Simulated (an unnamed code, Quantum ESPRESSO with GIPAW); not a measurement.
**Solid-state NMR of NaOH by GIPAW**

The task is to compute the NMR parameters of NaOH site by site.

Program: Quantum ESPRESSO with GIPAW 8.0dev (patched build). Level of theory: DFT, PBEsol, plane-wave PAW (pslibrary 1.0.0 recipes), scalar-relativistic, GIPAW; a patched development version of the program. Results are calculated unless marked as measured.

## Step 1: Set-up

It takes space group Cm (No. 8, monoclinic). The conventional cell has a = 11.390 Å, b = 3.585 Å, c = 3.352 Å, α = 90.00°, β = 99.57°, γ = 90.00°. Na has 2 H at 2.18 Å and 5 O at 2.29 to 2.66 Å nearest. Na has 3 H at 2.22 to 2.46 Å and 5 O at 2.44 to 2.60 Å nearest. Nearest to O lie 1 H at 0.98 Å and 5 Na at 2.40 to 2.47 Å. Nearest to O lie 3 H at 0.97 to 2.66 Å and 5 Na at 2.29 to 2.66 Å. H has 2 O at 0.98 to 2.23 Å and 2 Na at 2.46 Å nearest. H has 1 O at 0.97 Å and 3 Na at 2.18 to 2.22 Å nearest. Farther neighbours and most contacts between anions are not listed.

The cell is a computed entry of the Materials Project; it need not be the form that is stable at ambient conditions.

This structure had its atoms relaxed beforehand (DFT, PBEsol, plane-wave PAW, default files (PAW set soft_2), scalar-relativistic, the unnamed code), starting from the database entry, since shieldings follow bond lengths closely.

## Step 2: Ground state

The shielding is a linear response of the occupied states, which this run provides. It is converged far beyond what an energy needs, since the response uses the wavefunctions themselves. No empty states are asked for: the response is solved without them. The mesh has a spacing of 0.39 Å⁻¹ at most. The PAW files were made with ld1.x from the pslibrary 1.0.0 recipes, with GIPAW reconstruction switched on.

scf.in reads:

```
&control
  calculation = 'scf'
  prefix = 'x'
  outdir = './tmp/'
  pseudo_dir = './'
/
&system
  ibrav = 0
  nat = 6
  ntyp = 3
  ecutwfc = 75
  ecutrho = 450
  nbnd = 16
/
&electrons
  conv_thr = 1.0d-10
  mixing_beta = 0.7
  electron_maxstep = 100
/
ATOMIC_SPECIES
  Na 22.990 Na.pbesol-spn-kjpaw_psl.1.0.0-gipaw.UPF
  O 15.999 O.pbesol-n-kjpaw_psl.1.0.0-gipaw.UPF
  H 1.008 H.pbesol-kjpaw_psl.1.0.0-gipaw.UPF
CELL_PARAMETERS angstrom
  5.69503700 -1.79227700 0.00000000
  5.69503700 1.79227700 0.00000000
  -0.55716500 0.00000000 3.30541100
ATOMIC_POSITIONS crystal
  Na 0.65149989 0.65149989 0.80066398
  Na 0.36121405 0.36121405 0.26107806
  O 0.85941470 0.85941470 0.75481324
  O 0.13124063 0.13124063 0.20813873
  H 0.94285636 0.94285636 0.88772306
  H 0.18526937 0.18526937 0.46513593
K_POINTS automatic
  5 5 5 0 0 0
```

On the command line:

```sh
$ mpirun -np 4 pw.x -nk 4 -in scf.in > scf.out
```

What it wrote:

```text
using ibrav=0 with symmetry is DISCOURAGED, use correct ibrav instead

     bravais-lattice index     =            0
     lattice parameter (alat)  =      11.2824  a.u.
     unit-cell volume          =     455.3588 (a.u.)^3
     number of atoms/cell      =            6
     number of atomic types    =            3
     number of electrons       =        32.00
     number of Kohn-Sham states=           16
     kinetic-energy cutoff     =      75.0000  Ry
     charge density cutoff     =     450.0000  Ry
     scf convergence threshold =      1.0E-10
     mixing beta               =       0.7000
     number of iterations used =            8  plain     mixing
     Exchange-correlation= SLA-PW-PSX-PSC
                           (   1   4  10   8   0   0   0)
[...]
Na                9.00    22.99000     Na( 1.00)
     O                 6.00    15.99900     O ( 1.00)
     H                 1.00     1.00800     H ( 1.00)

      2 Sym. Ops. (no inversion) found
[...]
number of k points=    39
[...]
Dense  grid:    73441 G-vectors     FFT dimensions: (  80,  80,  45)

     Smooth grid:    39993 G-vectors     FFT dimensions: (  64,  64,  36)

     Initial potential from superposition of free atoms

     starting charge      31.9871, renormalised to      32.0000
     Starting wfcs are   20 randomized atomic wfcs

     Self-consistent Calculation

     iteration #  1     ecut=    75.00 Ry     beta= 0.70
     Davidson diagonalization with overlap
     ethr =  1.00E-02,  avg # of iterations =  2.0

     total energy              =    -301.16089369 Ry
     estimated scf accuracy    <       1.16094001 Ry

     iteration #  2     ecut=    75.00 Ry     beta= 0.70
     Davidson diagonalization with overlap
     ethr =  3.63E-03,  avg # of iterations =  6.2

     total energy              =    -301.60965057 Ry
     estimated scf accuracy    <       1.30884937 Ry

     iteration #  3     ecut=    75.00 Ry     beta= 0.70
     Davidson diagonalization with overlap
     ethr =  3.63E-03,  avg # of iterations =  2.0

     total energy              =    -301.47842758 Ry
     estimated scf accuracy    <       0.32121235 Ry

[...]
total energy              =    -301.81305807 Ry
[...]
iteration # 25     ecut=    75.00 Ry     beta= 0.70
     Davidson diagonalization with overlap
     ethr =  3.59E-12,  avg # of iterations =  6.9

     total energy              =    -301.81305807 Ry
     estimated scf accuracy    <          2.1E-09 Ry

     iteration # 26     ecut=    75.00 Ry     beta= 0.70
     Davidson diagonalization with overlap
     ethr =  3.59E-12,  avg # of iterations =  4.3

     End of self-consistent calculation
     [one-electron energies left out]

!    total energy              =    -301.81305807 Ry
     total all-electron energy =      -950.803814 Ry
     estimated scf accuracy    <          8.1E-11 Ry

     The total energy is the sum of the following terms:
     one-electron contribution =    -179.56107880 Ry
     hartree contribution      =     102.90964243 Ry
     xc contribution           =     -45.08240687 Ry
     ewald contribution        =    -133.22794553 Ry
     one-center paw contrib.   =     -46.85126930 Ry

     convergence has been achieved in  26 iterations
[...]
JOB DONE.
```

It took 48 s on 4 MPI ranks of Arm Neoverse V2, shared host; peak memory 0.54 GiB.

It converged in 26 cycles to an estimated accuracy of 8e-11 Ry, on 39 irreducible k-points.

## Step 3: Magnetic response

The job finds the current that a weak uniform field induces (applied as a long wave, q_gipaw) and the field that this current makes at each nucleus. On atoms with p or d valence electrons much of the paramagnetic part arises close to the nucleus, where the PAW partial waves rebuild the true states. pawproj makes the reconstruction use the PAW data sets' own projectors.

nmr.in reads:

```
&inputgipaw
  job = 'nmr'
  prefix = 'x'
  tmp_dir = './tmp/'
  restart_mode = 'from_scratch'
  verbosity = 'low'
  q_gipaw = 0.01
  spline_ps = .true.
  conv_threshold = 1.0d-14
  use_nmr_macroscopic_shape = .false.
  pawproj(1) = .true.
  pawproj(2) = .true.
  pawproj(3) = .true.
/
```

On the command line:

```sh
$ mpirun -np 4 gipaw.x -in nmr.in > nmr.out
```

What it wrote:

```text
[banner, memory and clock lines left out]
[a note of our patched build left out]

     Parallelizing q-star over 1 images

     IMPORTANT: XC functional enforced from input :
     Exchange-correlation= PBESOL
                           (   1   4  10   8   0   0   0)
     Any further DFT definition will be discarded
     Please, verify this is what you really want

[...]
projs nearly linearly dependent: l=0  n1,n2= 1, 2  s=  0.99970544
[...]
alpha_pv=     98.5996 eV

     spline_ps is .false., expect some extrapolation errors

     q-space interpolation up to    90.00 Rydberg

     GIPAW job: nmr
     NMR macroscopic correction: no
[...]
Computing the magnetic susceptibility     isolve=0    ethr=  0.1000E-13
     Starting from scratch
     k-point #    1 of    39      pool #  1    cpu time:       0.5
[...]
End of magnetic susceptibility calculation

     f-sum rule (1st term):
           -25.6961          0.0000         -0.0285
            -0.0000        -25.6544          0.0000
            -0.0286         -0.0000        -25.6886

     f-sum rule (2nd term):
            -1.0852         -0.0000          0.0299
            -0.0000         -1.1348         -0.0000
             0.0303         -0.0000         -1.1010

     f-sum rule (should be   -26.7772):
           -26.7813          0.0000          0.0014
            -0.0000        -26.7892          0.0000
             0.0017         -0.0000        -26.7896

[... susceptibilities left out ...]
     Contributions to the NMR chemical shifts: -------------------------------

     Macroscopic shape contribution in ppm:                    0.00
             0.0000          0.0000          0.0000
             0.0000          0.0000          0.0000
             0.0000          0.0000          0.0000

     Core contribution in ppm:

     Atom  1  Na  pos: (  1.168184 -0.000000  0.443274)  core sigma:         376.66
     Atom  2  Na  pos: (  0.664744 -0.000000  0.144541)  core sigma:         376.66
     Atom  3  O   pos: (  1.569114  0.000000  0.417889)  core sigma:         270.50
     Atom  4  O   pos: (  0.230951 -0.000000  0.115232)  core sigma:         270.50
     Atom  5  H   pos: (  1.715897 -0.000000  0.491473)  core sigma:           0.00
     Atom  6  H   pos: (  0.310042  0.000000  0.257515)  core sigma:           0.00

     Bare contribution in ppm:

     Atom  1  Na  pos: (  1.168184 -0.000000  0.443274)  bare sigma:         124.24
[...]
Atom  2  Na  pos: (  0.664744 -0.000000  0.144541)  bare sigma:         124.45
[...]
Atom  3  O   pos: (  1.569114  0.000000  0.417889)  bare sigma:          75.79
[...]
Atom  4  O   pos: (  0.230951 -0.000000  0.115232)  bare sigma:          73.88
[...]
Atom  5  H   pos: (  1.715897 -0.000000  0.491473)  bare sigma:          22.73
[...]
Atom  6  H   pos: (  0.310042  0.000000  0.257515)  bare sigma:          25.16
[...]
Diamagnetic contribution in ppm:

     Atom  1  Na  pos: (  1.168184 -0.000000  0.443274)  dia sigma:         108.07
[...]
Atom  2  Na  pos: (  0.664744 -0.000000  0.144541)  dia sigma:         108.04
[...]
Atom  3  O   pos: (  1.569114  0.000000  0.417889)  dia sigma:          17.53
[...]
Atom  4  O   pos: (  0.230951 -0.000000  0.115232)  dia sigma:          17.45
[...]
Atom  5  H   pos: (  1.715897 -0.000000  0.491473)  dia sigma:           1.03
[...]
Atom  6  H   pos: (  0.310042  0.000000  0.257515)  dia sigma:           1.08
[...]
Paramagnetic contribution in ppm:

     Atom  1  Na  pos: (  1.168184 -0.000000  0.443274)  para sigma:         576.41
[...]
Atom  2  Na  pos: (  0.664744 -0.000000  0.144541)  para sigma:         575.24
[...]
Atom  3  O   pos: (  1.569114  0.000000  0.417889)  para sigma:         120.19
[...]
Atom  4  O   pos: (  0.230951 -0.000000  0.115232)  para sigma:         117.30
[...]
Atom  5  H   pos: (  1.715897 -0.000000  0.491473)  para sigma:           0.00
[...]
Atom  6  H   pos: (  0.310042  0.000000  0.257515)  para sigma:           0.00
[...]
Paramagnetic US occ-occ contribution in ppm:

     Atom  1  Na  pos: (  1.168184 -0.000000  0.443274)  para_oo sigma:          -2.19
[...]
Atom  2  Na  pos: (  0.664744 -0.000000  0.144541)  para_oo sigma:          -2.03
[...]
Atom  3  O   pos: (  1.569114  0.000000  0.417889)  para_oo sigma:          -0.71
[...]
Atom  4  O   pos: (  0.230951 -0.000000  0.115232)  para_oo sigma:          -0.70
[...]
Atom  5  H   pos: (  1.715897 -0.000000  0.491473)  para_oo sigma:           0.00
[...]
Atom  6  H   pos: (  0.310042  0.000000  0.257515)  para_oo sigma:           0.00
[...]
Paramagnetic US L_R Q_R contribution in ppm:

     Atom  1  Na  pos: (  1.168184 -0.000000  0.443274)  para_lq sigma:        -662.22
[...]
Atom  2  Na  pos: (  0.664744 -0.000000  0.144541)  para_lq sigma:        -662.59
[...]
Atom  3  O   pos: (  1.569114  0.000000  0.417889)  para_lq sigma:        -216.99
[...]
Atom  4  O   pos: (  0.230951 -0.000000  0.115232)  para_lq sigma:        -218.17
[...]
Atom  5  H   pos: (  1.715897 -0.000000  0.491473)  para_lq sigma:           0.00
[...]
Atom  6  H   pos: (  0.310042  0.000000  0.257515)  para_lq sigma:           0.00
[...]
Total NMR chemical shifts in ppm: ---------------------------------------
     (adopting the Simpson convention for anisotropy and asymmetry)-----------

     Atom  1  Na  pos: (  1.168184 -0.000000  0.443274)  Total sigma:         520.97
           505.3405         -0.0000         -8.0891
            -0.0000        537.2722          0.0000
            -8.0396         -0.0000        520.2937

     Na      1    anisotropy:    -28.72    eta:    0.7028
[...]
Atom  2  Na  pos: (  0.664744 -0.000000  0.144541)  Total sigma:         519.78
           504.5981         -0.0000         -4.6334
             0.0000        528.7658          0.0000
            -5.3633         -0.0000        525.9718

     Na      2    anisotropy:    -24.44    eta:    0.1033
[...]
Atom  3  O   pos: (  1.569114  0.000000  0.417889)  Total sigma:         266.30
           272.9395          0.0000          3.7267
             0.0000        258.9399          0.0000
            13.3003         -0.0000        267.0354

     O       3    anisotropy:     19.04    eta:    0.1605
[...]
Atom  4  O   pos: (  0.230951 -0.000000  0.115232)  Total sigma:         260.27
           258.3464          0.0000         15.8970
            -0.0000        241.4282          0.0000
            16.7438         -0.0000        281.0288

     O       4    anisotropy:     43.94    eta:    0.2862
[...]
Atom  5  H   pos: (  1.715897 -0.000000  0.491473)  Total sigma:          23.76
            33.3651          0.0000          8.3292
            -0.0000         16.8583         -0.0000
             8.1983         -0.0000         21.0482

     H       5    anisotropy:     20.63    eta:    0.0031
[...]
Atom  6  H   pos: (  0.310042  0.000000  0.257515)  Total sigma:          26.23
            24.1975          0.0000          5.5318
             0.0000         21.6632         -0.0000
             5.6357          0.0000         32.8329

     H       6    anisotropy:     14.01    eta:    0.0221
[...]
```

Elapsed: 9.1 min, on 4 MPI ranks; peak memory 0.41 GiB; 36 min of CPU time.

The f-sum rule is met to 0.012 of 26.8 (0.05 %). Converged shieldings require that this miss be small, but a small miss does not prove them.

From the symmetric part of each tensor, with principal values σ11 ≤ σ22 ≤ σ33: σ_iso is their mean, the span is σ33 − σ11 and the skew 3(σ_iso − σ22)/span. (gipaw.x prints an anisotropy in another convention.)

```tsv
site	atom no.	atoms in cell	σ_iso (ppm)	span (ppm)	skew
Na(1)	1	1	521.0	35.5	-0.24
Na(2)	2	1	519.8	25.3	-0.87
O(1)	3	1	266.3	20.1	0.80
O(2)	4	1	260.3	48.1	0.65
H(1)	5	1	23.76	20.65	1.00
H(2)	6	1	26.23	14.12	0.97
```

The macroscopic shape term is switched off. For a spherical sample the valence susceptibility of this run would add about 7 ppm to every site, a rough estimate, since the susceptibility converges slowly and lacks part of the PAW terms. Differences within the crystal don't depend on it, but shieldings of different compounds can't be compared to better than a few ppm without it.

In this run the largest span is that of O(2) (site symmetry m), with principal values 241.4, 249.8 and 289.6 ppm. On O(2) the most shielded direction lies along its short bond to H: a field along the bond can't mix the bonding orbital with those across it, so the paramagnetic term is smallest there.

How the isotropic values are made up (ppm). The core part is that of the free atom's core; bare is the current of the smooth valence states; the last two are what the PAW spheres add to the diamagnetic and the paramagnetic current:

```tsv
site	core	bare	reconstruction, dia	reconstruction, para
Na(1)	376.7	124.2	108.1	-88.0
Na(2)	376.7	124.5	108.0	-89.4
O(1)	270.5	75.8	17.5	-97.5
O(2)	270.5	73.9	17.5	-101.6
H(1)	0.0	22.7	1.0	0.0
H(2)	0.0	25.2	1.1	0.0
```

(Continued in part 2 of 2.)

[Banner, clock, file and message-heading lines were taken out of the pw.x and gipaw.x logs.]

[Logs are printed without paths, hosts, clocks, repeated set-up lines and the standing remarks that a program may print on its own settings, such as how far it seeks lower states.]

[Hosts, paths, dates, database ids (printed as entryN), source tags and the programs' standing remarks are cut or masked in the printed files.]

[Where no reference line passes its bar on scatter, no shift is given, so a measured shift of this compound may stand uncompared.]
